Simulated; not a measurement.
# Cu_i (void) in SnO2 (P4_2/mnm), charge +2

Aim: the structure, spin and electronic states of Cu_i (void) in SnO2 (P4_2/mnm) with charge +2. The model is a cell of 72 host atoms with 1 Cu put in.

Program: an electronic-structure code. Level of theory: plane-wave PAW DFT, r2SCAN; relaxation and single points of a defect supercell at fixed charge in a uniform background. Results are calculated unless marked as measured.

### Step 1. Set-up

The cell holds 73 atoms: 24 Sn, 48 O and 1 Cu. Cell: a = 9.516 Å, b = 9.516 Å, c = 9.602 Å, α = 90.0°, β = 90.0°, γ = 90.0°. It derives from SnO2 (space group P4_2/mnm). Nearest the centre at fractional (0.000, 0.250, 0.750): Cu73 at 0.00 Å, O17 at 1.90 Å, O15 at 1.90 Å, O54 at 1.90 Å, O52 at 1.90 Å, Sn32 at 2.51 Å, Sn14 at 2.51 Å, Sn49 at 2.51 Å. The cell carries charge +2.

Structure file:

```xyz
73
Lattice="9.5155 0.0000 0.0000 0.0000 9.5155 0.0000 0.0000 0.0000 9.6020" Properties=species:S:1:pos:R:3 pbc="T T T"
Sn    2.3789    2.3789    1.6003
Sn    0.0000    0.0000    0.0000
O     0.9233    3.8345    1.6003
O     3.8345    0.9233    1.6003
O     1.4556    1.4556    0.0000
O     3.3022    3.3022    0.0000
Sn    2.3789    2.3789    4.8010
Sn    0.0000    0.0000    3.2007
O     0.9233    3.8345    4.8010
O     3.8345    0.9233    4.8010
O     1.4556    1.4556    3.2007
O     3.3022    3.3022    3.2007
Sn    2.3789    2.3789    8.0017
Sn    0.0000    0.0000    6.4014
O     0.9233    3.8345    8.0017
O     3.8345    0.9233    8.0017
O     1.4556    1.4556    6.4014
O     3.3022    3.3022    6.4014
Sn    2.3789    7.1366    1.6003
Sn    0.0000    4.7578    0.0000
O     0.9233    8.5922    1.6003
O     3.8345    5.6810    1.6003
O     1.4556    6.2134    0.0000
O     3.3022    8.0599    0.0000
Sn    2.3789    7.1366    4.8010
Sn    0.0000    4.7578    3.2007
O     0.9233    8.5922    4.8010
O     3.8345    5.6810    4.8010
O     1.4556    6.2134    3.2007
O     3.3022    8.0599    3.2007
Sn    2.3789    7.1366    8.0017
Sn    0.0000    4.7578    6.4014
O     0.9233    8.5922    8.0017
O     3.8345    5.6810    8.0017
O     1.4556    6.2134    6.4014
O     3.3022    8.0599    6.4014
Sn    7.1366    2.3789    1.6003
Sn    4.7578    0.0000    0.0000
O     5.6810    3.8345    1.6003
O     8.5922    0.9233    1.6003
O     6.2134    1.4556    0.0000
O     8.0599    3.3022    0.0000
Sn    7.1366    2.3789    4.8010
Sn    4.7578    0.0000    3.2007
O     5.6810    3.8345    4.8010
O     8.5922    0.9233    4.8010
O     6.2134    1.4556    3.2007
O     8.0599    3.3022    3.2007
Sn    7.1366    2.3789    8.0017
Sn    4.7578    0.0000    6.4014
O     5.6810    3.8345    8.0017
O     8.5922    0.9233    8.0017
O     6.2134    1.4556    6.4014
O     8.0599    3.3022    6.4014
Sn    7.1366    7.1366    1.6003
Sn    4.7578    4.7578    0.0000
O     5.6810    8.5922    1.6003
O     8.5922    5.6810    1.6003
O     6.2134    6.2134    0.0000
O     8.0599    8.0599    0.0000
Sn    7.1366    7.1366    4.8010
Sn    4.7578    4.7578    3.2007
O     5.6810    8.5922    4.8010
O     8.5922    5.6810    4.8010
O     6.2134    6.2134    3.2007
O     8.0599    8.0599    3.2007
Sn    7.1366    7.1366    8.0017
Sn    4.7578    4.7578    6.4014
O     5.6810    8.5922    8.0017
O     8.5922    5.6810    8.0017
O     6.2134    6.2134    6.4014
O     8.0599    8.0599    6.4014
Cu    0.0000    2.3789    7.2015
```

The host's dielectric constants go in as inputs: (4.60, 4.60, 4.91) for the electrons alone, (13.48, 13.48, 10.42) with the ions, from a response run on this crystal (DFPT, PBEsol) at that run's own cell.

The cell's shortest repeat is 9.5 Å.

The total moment is held at 1 μB.

### Step 2. Geometry, r2SCAN

Each atom starts 0.05 Å or so off its site in a random direction: a symmetric start keeps its symmetry, and would miss off-centre moves and Jahn–Teller distortions. Forces are taken at one point at (¼, ¼, ¼). The cell holds 2 electrons fewer than the neutral one, with a uniform background that keeps it neutral on the whole. The electron count is odd, so at least one spin is unpaired; this run locks the moment at 1 μB.

qp2_M1.relax/input.yaml reads:

```yaml
crystal:
  lattice:
    - [4.75775154, 0.0, 0.0]
    - [0.0, 4.75775154, 0.0]
    - [0.0, 0.0, 3.20068146]
  atoms:
    - { symbol: Sn, position: [0.5, 0.5, 0.5] }
    - { symbol: Sn, position: [0.0, 0.0, 0.0] }
    - { symbol: O, position: [0.19405723, 0.80594277, 0.5] }
    - { symbol: O, position: [0.80594277, 0.19405723, 0.5] }
    - { symbol: O, position: [0.30594277, 0.30594277, 0.0] }
    - { symbol: O, position: [0.69405723, 0.69405723, 0.0] }
  supercell: [2, 2, 3]
  defects: [{ interstitial: { symbol: Cu, position: [0.0, 0.25, 0.75] } }]
total_charge: 2
basis:
  ecutwfc: 500
  xc_grid: 2
hamiltonian:
  xc: r2scan
  pseudopotentials: { kind: paw, paw: { folder: soft_1 } }
kpoints:
  mp_grid: { grid: [1, 1, 1], shift: [0.25, 0.25, 0.25] }
magnetization:
  spin_polarized: true
  initial_magnetization: 1
  spin_locking: { lock_magnetization: hard }
scf:
  occupations: { method: fixed }
  max_iter: 60
output:
  forces: true
  charged_corrections: { epsilon: [4.6, 4.6, 4.91], static_epsilon: [13.48, 13.48, 10.42] }
relax:
  f_tol: 0.02
  max_steps: 80
  random_displacement: { amplitude: 0.05, seed: 9221 }
checkpoint:
  write: "../qp2_M1.relax.run"
  compress: false
  write_wavefunctions: true
  write_every: 100000
```

The run is started by

```console
dft run input.yaml --threads 4 --pin off --max-ram 15073MiB --backend cpu --events-out ev --progress --plain --runs-dir out
```

Numbers of over 12 decimals in the logs are rounded to 6 here.

What it wrote:

```text
[... repeated set-up lines and file paths are left out, and long positions are rounded to six places ...]
Warning: This run holds its total moment fixed (magnetization.spin_locking.lock_magnetization: hard) and mixes its density by anderson or broyden (scf.mixing.algorithm, typed or taken by auto). [...]
Engine: dft, aarch64-unknown-linux-gnu
Pseudopotentials: kind: paw
Pseudopotential: Sn, paw, valence charge 14, recommended cutoff 500 eV (meta_gga), soft_1/Sn.paw
Pseudopotential: O, paw, valence charge 6, recommended cutoff 500 eV (meta_gga), soft_1/O.paw
Pseudopotential: Cu, paw, valence charge 19, recommended cutoff 500 eV (meta_gga), soft_1/Cu.paw
Functional definition: r2SCAN
  parameter k0 = 0.174
  parameter k1 = 0.065
  parameter a1 = 4.9479
  exchange = r2scan_x(k0 = k0, k1 = k1, a1 = a1)
  correlation = r2scan_c
Crystal: 73 atoms, lattice volume = 869.415 Å³
Basis set: ecut = 500 eV, 22119 PW (Γ), exchange–correlation on 144×144×144 points (8 copies of the dense FFT grid, shifted against one another)
Bands: 394, of which v1, the nominal top of the filled ones, is band 321 counted from 1 (320 counted from 0)
Symmetry: 1 space group operations
k-points: 1
Non-local potential: Sn, projectors of the file, l = 0: 2, l = 1: 2, l = 2: 2, l = 3: 1
Non-local potential: O, projectors of the file, l = 0: 2, l = 1: 2, l = 2: 1
Non-local potential: Cu, projectors of the file, l = 0: 3, l = 1: 2, l = 2: 3, l = 3: 1
PAW form: soft (Blöchl's): semilocal exchange-correlation on the pseudo side does not see the compensation charge
PAW frozen core: Sn, regenerated for the run's functional (the file was generated under x = pbe(κ = 0.804, μ = 0.219515), c = pbe(β = 0.066725))
PAW frozen core: O, regenerated for the run's functional (the file was generated under x = pbe(κ = 0.804, μ = 0.219515), c = pbe(β = 0.066725))
PAW frozen core: Cu, regenerated for the run's functional (the file was generated under x = pbe(κ = 0.804, μ = 0.219515), c = pbe(β = 0.066725))
PAW one-centre angular grid: Sn, 590 points (default); XC on 160 Gauss nodes
PAW one-centre angular grid: O, 302 points (default); XC on 160 Gauss nodes
PAW one-centre angular grid: Cu, 590 points (default); XC on 160 Gauss nodes
Initial density: superposition of atomic densities (chi_scale 0.1, normalization cell, long waves kept (reshape's long-wave potential 0.44 eV rms))
Starting moments: Σ|m| = 1 μB on 73 of 73 sites
Initial wavefunctions: pseudopotential atomic-orbital guess
Functional: x = r2scan, c = r2scan; τ floored in thin density (d = 2e-4 eV/Å³)
SCF iter   1: F=—  HF=-178885.399967 eV  |F-HF|=—  |Δ(HF+E_count)|=         —  Δρ=4.68e-2 (↑4.68e-2 ↓4.65e-2)  dr2=6.39e1  dr2_τ=1.48e0  dr2_m=7.82e-2  M=1.000 μB ∫|m|=1.062 μB  β_m=1.20  ethr=3.10e-3  ⟨swp⟩=4.0  Hψ=2540  notcnv=0  defer=142
preconditioner: auto → Resta (q_TF=auto, 2.593 Å⁻¹)  ε∞=3.3  [insulator: Δε(μ)=0.245 eV  Ē_g=20.964 eV  n_scr=250 (ndim 8)  ℏωp=31.7 eV  f_vac=0.000  ε∞_Penn≈3.3]
spin=Collinear: Resta preconditioning applied to the charge; magnetization (m = ρ↑ − ρ↓) channel mixes plain (no charge-response kernel on spin).
SCF iter   2: F=—  HF=-178877.466402 eV  |F-HF|=—  |Δ(HF+E_count)|=    7.93e0  Δρ=2.83e-2 (↑2.83e-2 ↓2.81e-2)  dr2=2.25e1  dr2_τ=1.37e-1  dr2_m=2.01e-2  M=1.000 μB ∫|m|=1.180 μB  β_m=1.20  ethr=3.10e-3  ⟨swp⟩=2.0  Hψ=1503  notcnv=0  defer=141  κ⁻¹=1.0e0(r=1)
SCF iter   3: F=—  HF=-178877.578578 eV  |F-HF|=—  |Δ(HF+E_count)|=   1.12e-1  Δρ=3.10e-2 (↑1.45e-2 ↓3.10e-2)  dr2=9.50e0  dr2_τ=6.00e-2  dr2_m=1.24e0  M=1.000 μB ∫|m|=1.370 μB  β_m=1.20  ethr=3.10e-3  ⟨swp⟩=3.0  Hψ=920  notcnv=0  defer=142  κ⁻¹=1.2e-1(r=2)
SCF iter   4: F=—  HF=-178876.867704 eV  |F-HF|=—  |Δ(HF+E_count)|=   7.11e-1  Δρ=1.63e-2 (↑1.33e-2 ↓1.63e-2)  dr2=4.47e0  dr2_τ=4.28e-2  dr2_m=7.83e-2  M=1.000 μB ∫|m|=1.227 μB  β_m=1.20  ethr=1.48e-3  ⟨swp⟩=2.0  Hψ=1498  notcnv=0  defer=141  κ⁻¹=2.7e-2(r=3)
SCF iter   5: F=—  HF=-178877.493788 eV  |F-HF|=—  |Δ(HF+E_count)|=   6.26e-1  Δρ=1.65e-2 (↑6.58e-3 ↓1.65e-2)  dr2=2.65e0  dr2_τ=3.07e-2  dr2_m=5.79e-1  M=1.000 μB ∫|m|=1.137 μB  β_m=1.20  ethr=6.97e-4  ⟨swp⟩=2.0  Hψ=1397  notcnv=0  defer=143  κ⁻¹=9.4e-3(r=4)
SCF iter   6: F=—  HF=-178877.692897 eV  |F-HF|=—  |Δ(HF+E_count)|=   1.99e-1  Δρ=1.13e-2 (↑3.93e-3 ↓1.13e-2)  dr2=1.28e0  dr2_τ=8.32e-3  dr2_m=2.07e-1  M=1.000 μB ∫|m|=1.185 μB  β_m=1.20  ethr=4.13e-4  ⟨swp⟩=2.5  Hψ=1399  notcnv=0  defer=143  κ⁻¹=5.7e-3(r=5)
SCF iter   7: F=—  HF=-178877.686062 eV  |F-HF|=—  |Δ(HF+E_count)|=   6.83e-3  Δρ=3.34e-3 (↑1.52e-3 ↓3.34e-3)  dr2=1.84e-1  dr2_τ=9.99e-4  dr2_m=1.02e-2  M=1.000 μB ∫|m|=1.146 μB  β_m=1.20  ethr=1.99e-4  ⟨swp⟩=2.0  Hψ=757  notcnv=0  defer=143  κ⁻¹=9.6e-4(r=6)
SCF iter   8: F=—  HF=-178877.688457 eV  |F-HF|=—  |Δ(HF+E_count)|=   2.39e-3  Δρ=1.16e-3 (↑8.05e-4 ↓1.16e-3)  dr2=1.51e-2  dr2_τ=2.80e-4  dr2_m=1.77e-3  M=1.000 μB ∫|m|=1.132 μB  β_m=1.20  ethr=2.86e-5  ⟨swp⟩=2.5  Hψ=786  notcnv=0  defer=143  κ⁻¹=1.3e-4(r=7)
SCF iter   9: F=—  HF=-178877.691517 eV  |F-HF|=—  |Δ(HF+E_count)|=   3.06e-3  Δρ=4.61e-4 (↑4.61e-4 ↓4.22e-4)  dr2=3.11e-3  dr2_τ=6.12e-5  dr2_m=6.22e-5  M=1.000 μB ∫|m|=1.136 μB  β_m=1.20  ethr=2.36e-6  ⟨swp⟩=2.0  Hψ=1295  notcnv=0  defer=143  κ⁻¹=2.3e-5(r=8)
SCF iter  10: F=—  HF=-178877.695920 eV  |F-HF|=—  |Δ(HF+E_count)|=   4.40e-3  Δρ=1.69e-3 (↑2.71e-4 ↓1.69e-3)  dr2=2.76e-2  dr2_τ=7.02e-5  dr2_m=4.55e-3  M=1.000 μB ∫|m|=1.137 μB  β_m=1.20  ethr=4.85e-7  ⟨swp⟩=2.0  Hψ=1397  notcnv=0  defer=138  κ⁻¹=1.5e-5(r=8)
SCF iter  11: F=—  HF=-178877.696632 eV  |F-HF|=—  |Δ(HF+E_count)|=   7.12e-4  Δρ=4.29e-4 (↑1.45e-4 ↓4.29e-4)  dr2=2.14e-3  dr2_τ=1.61e-5  dr2_m=5.54e-4  M=1.000 μB ∫|m|=1.142 μB  β_m=1.20  ethr=4.85e-7  ⟨swp⟩=2.0  Hψ=1295  notcnv=0  defer=143  κ⁻¹=1.3e-5(r=8)
SCF iter  12: F=—  HF=-178877.696601 eV  |F-HF|=—  |Δ(HF+E_count)|=   3.15e-5  Δρ=4.30e-4 (↑9.04e-5 ↓4.30e-4)  dr2=2.02e-3  dr2_τ=8.96e-6  dr2_m=4.91e-4  M=1.000 μB ∫|m|=1.141 μB  β_m=1.20  ethr=3.33e-7  ⟨swp⟩=1.0  Hψ=650  notcnv=0  defer=143  κ⁻¹=2.6e-6(r=8)
SCF iter  13: F=—  HF=-178877.696473 eV  |F-HF|=—  |Δ(HF+E_count)|=   1.28e-4  Δρ=4.25e-5 (↑2.56e-5 ↓4.25e-5)  dr2=2.81e-5  dr2_τ=2.38e-7  dr2_m=1.39e-6  M=1.000 μB ∫|m|=1.139 μB  β_m=1.20  ethr=3.14e-7  ⟨swp⟩=1.5  Hψ=664  notcnv=0  defer=143  κ⁻¹=1.1e-6(r=8)
SCF iter  14: F=—  HF=-178877.696470 eV  |F-HF|=—  |Δ(HF+E_count)|=   2.57e-6  Δρ=1.03e-4 (↑1.21e-5 ↓1.03e-4)  dr2=9.97e-5  dr2_τ=2.67e-7  dr2_m=2.00e-5  M=1.000 μB ∫|m|=1.139 μB  β_m=1.20  ethr=1.56e-9  ⟨swp⟩=4.0  Hψ=2259  notcnv=0  κ⁻¹=4.8e-6(r=8)
[...]
SCF iter   2: F=—  HF=-178881.776306 eV  |F-HF|=—  |Δ(HF+E_count)|=   2.31e-3  Δρ=1.83e-4 (↑1.83e-4 ↓1.27e-4)  dr2=1.48e-4  dr2_τ=2.49e-6  dr2_m=3.48e-5  M=1.000 μB ∫|m|=1.117 μB  β_m=1.20  ethr=5.92e-8  ⟨swp⟩=3.0  Hψ=1500  notcnv=0  defer=138  κ⁻¹=1.0e0(r=1)
SCF iter   3: F=—  HF=-178881.776428 eV  |F-HF|=—  |Δ(HF+E_count)|=   1.22e-4  Δρ=1.10e-4 (↑1.02e-4 ↓1.10e-4)  dr2=8.02e-5  dr2_τ=1.42e-6  dr2_m=6.57e-7  M=1.000 μB ∫|m|=1.117 μB  β_m=1.20  ethr=2.30e-8  ⟨swp⟩=2.0  Hψ=975  notcnv=0  defer=138  κ⁻¹=1.6e-2(r=2)
SCF iter   4: F=—  HF=-178881.777620 eV  |F-HF|=—  |Δ(HF+E_count)|=   1.19e-3  Δρ=5.13e-5 (↑5.13e-5 ↓4.69e-5)  dr2=1.93e-5  dr2_τ=3.63e-7  dr2_m=2.76e-7  M=1.000 μB ∫|m|=1.117 μB  β_m=1.20  ethr=1.25e-8  ⟨swp⟩=2.0  Hψ=1291  notcnv=0  defer=138  κ⁻¹=6.0e-3(r=3)
SCF iter   5: F=—  HF=-178881.777647 eV  |F-HF|=—  |Δ(HF+E_count)|=   2.75e-5  Δρ=9.47e-6 (↑9.47e-6 ↓9.40e-6)  dr2=2.37e-6  dr2_τ=2.29e-8  dr2_m=2.03e-9  M=1.000 μB ∫|m|=1.117 μB  β_m=1.20  ethr=3.00e-9  ⟨swp⟩=2.0  Hψ=1291  notcnv=0  defer=138  κ⁻¹=2.6e-4(r=4)
SCF iter   6: F=—  HF=-178881.777648 eV  |F-HF|=—  |Δ(HF+E_count)|=   7.65e-7  Δρ=4.24e-6 (↑4.24e-6 ↓4.17e-6)  dr2=4.59e-7  dr2_τ=5.07e-9  dr2_m=1.80e-9  M=1.000 μB ∫|m|=1.117 μB  β_m=1.20  ethr=3.70e-10  ⟨swp⟩=2.5  Hψ=1218  notcnv=0  defer=138  κ⁻¹=6.0e-5(r=5)
SCF iter   7: F=-178881.777648 eV  HF=-178881.777648 eV  |F-HF|=5.01e-8  |Δ(HF+E_count)|=   8.21e-8  Δρ=1.80e-6 (↑1.62e-6 ↓1.80e-6)  dr2=4.29e-8  dr2_τ=7.70e-10  dr2_m=7.20e-10  M=1.000 μB ∫|m|=1.117 μB  ethr=1.56e-11  ⟨swp⟩=2.0  Hψ=2445  notcnv=0
SCF 7 converged in 7 iterations: F = -178881.777648 eV  dr2 = 4.29e-8
relax step   7: F+E_penalty+E_count = -178881.77764796 eV  Δ(F+E_penalty+E_count) = -1.964e-4 eV  max|allowed force component| = 7.603e-3 eV/Å  Δτ_max = 0.0066 Å  (7 SCF iters, accepted)
NSCF: frozen V_eff on 1 k-points
the band table was solved once a step of the walk had ended and its energy, with any forces and stress, was formed, with the checks that follow a solve (3314 applications of the Hamiltonian). They found nothing against the state; [...]
iter 1 solved again at ethr=6.66e-12 eV; its pass at ethr=3.10e-3 eV (dr2=4.27e-8 eV) is discarded
SCF iter   1: F=—  HF=-178881.777648 eV  |F-HF|=—  |Δ(HF+E_count)|=         —  Δρ=1.80e-6 (↑1.62e-6 ↓1.80e-6)  dr2=4.29e-8  dr2_τ=7.69e-10  dr2_m=7.20e-10  M=1.000 μB ∫|m|=1.117 μB  β_m=1.20  ethr=6.66e-12  ⟨swp⟩=1.0  Hψ=2194  notcnv=0
SCF iter   2: F=-178881.777648 eV  HF=-178881.777648 eV  |F-HF|=2.90e-8  |Δ(HF+E_count)|=   2.65e-8  Δρ=1.26e-6 (↑1.26e-6 ↓1.23e-6)  dr2=2.48e-8  dr2_τ=3.75e-10  dr2_m=1.98e-11  M=1.000 μB ∫|m|=1.117 μB  ethr=6.66e-12  ⟨swp⟩=3.0  Hψ=1440  notcnv=0
SCF 8 converged in 2 iterations: F = -178881.777648 eV  dr2 = 2.48e-8
NSCF: frozen V_eff on 1 k-points
the band table was solved once a step of the walk had ended and its energy, with any forces and stress, was formed, with the checks that follow a solve (2467 applications of the Hamiltonian). They found nothing against the state; [...]
SCF converged after 2 iterations
Stability not checked: this state was not tested for a lower state beside it, because the mixer in use, unlike msr1, does not test its closes by its own steps (another_mixer; see scf.mixing.algorithm and scf.lower_state_search)
Magnetization: 1.0000 μB (321.0000 up, 320.0000 down)
Absolute magnetization: 1.1138 μB (∫|ρ↑−ρ↓|, with the PAW one-centre terms)
Spin contamination: 0.0020 ħ² per cell (⟨S²⟩ above its minimum at these occupations)
Per-site moments (μB) at R_I (Å): [(0.000271548, 0.847779), (-0.000445756, 0.832591), (-0.000762107, 0.847779), [... 70 left out ...]
Free energy (F): -178881.777648 eV
Harris-Foulkes:  -178881.777648 eV  (|F-HF|=2.90e-8)
Internal energy: -178881.777648 eV  (E = F + TS)
E sigma→0 (E₀):  -178881.777648 eV
Fermi energy:    9.598548 (↑ 9.351214, ↓ 9.598548) eV
--- Per-component energies (eV) ---
  E_band       = -2290.961512
  E_kinetic    = 12491.819792
  E_local      = -44595.799565  (includes V_loc(G=0)·N_el)
  E_nonlocal   = 6868.935568
  E_hartree    = 20304.816631
  E_xc         = -6200.232303
  E_vxc        = -6976.020132  (∫ρ·V_xc dr)
  E_paw        = -115348.570082  (= ΣΔE_a)
  E_vpaw       = -11126.202649  (= ΣTr[D̂ρ^β])
  E_aug_tail   = 0.015458  (compensation charges beyond the density's cutoff)
  E_vtau       = 436.657026  (kinetic-family band-sum trace: ∫τ·v_τ [+ j·A + Jᵃ·Aᵃ] dr)
  E_ewald      = -52418.576576
  E_core_change = 15.813428  (= ΣΔE_core)
  E_smearing   = -0.000000  (= −TS)
  E_closure    = 0.000000  (closes the sum)
  E_deformation_potential = 35.921921  (in the stress; not in F)
  Σ components = -178881.777648   (vs F -178881.777648, Δ=0.00e0)
--- Forces (eV/Å), atoms counted from 1 ---
  atom   1  Sn    -0.00020897    -0.00050548     0.00051584
  atom   2  Sn     0.00096847    -0.00383842     0.00193387
  [... 10 atoms left out ...]
  atom  13  Sn     0.00021083    -0.00248365    -0.00117812
  atom  14  Sn    -0.00001668     0.00039304    -0.00047921
  atom  15  O     -0.00635817    -0.00758560     0.00029625
  [... 1 atom left out ...]
  atom  17  O     -0.00086885     0.00058802     0.00068675
  [... 14 atoms left out ...]
  atom  32  Sn    -0.00079371     0.00069019    -0.00138615
  [... 9 atoms left out ...]
  atom  42  O      0.00086412    -0.00050819    -0.00154096
  [... 6 atoms left out ...]
  atom  49  Sn    -0.00009970     0.00131694    -0.00075726
  [... 2 atoms left out ...]
  atom  52  O      0.00593831     0.00754183    -0.00013376
  [... 1 atom left out ...]
  atom  54  O      0.00158691    -0.00105662     0.00165557
  [... 18 atoms left out ...]
  atom  73  Cu     0.00024234    -0.00008063    -0.00021055
  max |Σ_I F_I| component: 1.20e-3 eV/Å
--- Charged-cell corrections in eV (Makov–Payne, q = +2.000 e, ε = [13.480, 13.480, 10.420]) ---
  F (periodic)     = -178881.777648  (uncorrected; the corrections below are reported, never added to it)
  E_corr1          = +0.687518  (monopole, q²α_M/2ε̄L, of the cell on which ε is isotropic)
  F Makov-Payne    = -178881.090130  (F + E_corr1; no measured alignment; for a localised charge, not one spread in a band: unchecked)
  no potential alignment in this run, which stands beside a crystal: run the host's input off dft write-host-input, and read the two finished runs by dft place-levels (neither reads a slab, a wire or a sheet, whose cell leaves a vacuum)
--- Band table (eV) ---
  k-point 0 ↑: bands = ["-107.0168", "-63.7966", "-62.3619", "-62.3439", [... 386 left out ...] "21.0993", "21.1707", "21.2183", "21.2629"]
  k-point 0 ↓: bands = ["-105.8467", "-61.8040", "-61.7261", "-61.6294", [... 386 left out ...] "21.1124", "21.1764", "21.2314", "21.2693"]
--- Relaxed structure (7 steps of the walk, 7 accepted, 0 SCFs on fresh bases) ---
  F+E_penalty+E_count = -178881.77764796 eV   max|allowed force component| = 7.603e-3 eV/Å
  atoms:
    - { symbol: Sn, position: [0.246391, 0.250542, 0.165131] }
    - { symbol: Sn, position: [0.001880, -0.010298, 0.001850] }
    [... 10 atoms left out ...]
    - { symbol: Sn, position: [0.276524, 0.253876, 0.831714] }
    - { symbol: Sn, position: [0.001799, -0.010388, 0.661405] }
    - { symbol: O, position: [0.106163, 0.412372, 0.831614] }
    [... 1 atom left out ...]
    - { symbol: O, position: [0.145674, 0.160262, 0.676121] }
    [... 14 atoms left out ...]
    - { symbol: Sn, position: [-0.003070, 0.510843, 0.661406] }
    [... 9 atoms left out ...]
    - { symbol: O, position: [0.853171, 0.340203, -0.012841] }
    [... 6 atoms left out ...]
    - { symbol: Sn, position: [0.722307, 0.246615, 0.831582] }
    [... 2 atoms left out ...]
    - { symbol: O, position: [0.892677, 0.088115, 0.831612] }
    [... 1 atom left out ...]
    - { symbol: O, position: [0.852809, 0.340469, 0.675869] }
    [... 18 atoms left out ...]
    - { symbol: Cu, position: [-0.000585, 0.250244, 0.831566] }
```

The job ended after 11 min (4 threads of Arm Neoverse V1, shared host; peak memory 5 GiB; 43 min of CPU time).

Step by step:

| step | energy less that of the first step (eV) | largest force component (eV/Å) |
| --- | --- | --- |
| 1 | 0.0000 | 5.3179 |
| 2 | -3.2795 | 1.1152 |
| 3 | -3.7463 | 0.5060 |
| 4 | -3.9449 | 0.4391 |
| 5 | -4.0530 | 0.2446 |
| 6 | -4.0810 | 0.0290 |
| 7 | -4.0812 | 0.0076 |

The atoms that moved most (Å, from the sites as typed, ahead of the random displacement, the mean shift of all atoms taken out):

```csv
atom,dx,dy,dz,length
Cu73,0.000,0.000,0.789,0.789
Sn49,-0.258,-0.035,-0.011,0.261
Sn13,0.258,0.035,-0.010,0.260
O42,0.064,-0.067,-0.118,0.150
O5,-0.061,0.065,-0.116,0.146
O17,-0.064,0.067,0.096,0.133
O54,0.061,-0.065,0.094,0.129
O15,0.092,0.087,-0.011,0.128
```

The largest force component ends at 0.0076 eV/Å, within the tolerance of 0.02 eV/Å. The energy fell by 4.08 eV, counted from the randomly displaced start.

Neighbours of Cu73 at the end:

```
atom  distance (Å)
 O52         1.847
 O15         1.847
 O17         2.213
 O42         2.214
 O54         2.218
  O5         2.218
Sn49         2.637
Sn13         2.637
```

(Part 1 of 2 ends here.)

[Logs are printed without paths, hosts, clocks, repeated set-up lines and the standing remarks that a program may print on its own settings, such as how far it seeks lower states.]

[Hosts, paths, dates, database ids (printed as entryN), source tags and the programs' standing remarks are cut or masked in the printed files.]

[A defect's name tells the site on which it was built; relaxed atoms can leave that site.]

[For some hosts the program warned that the k-mesh of the response run may be too coarse for force constants and the static dielectric constant; such warnings are not shown here.]
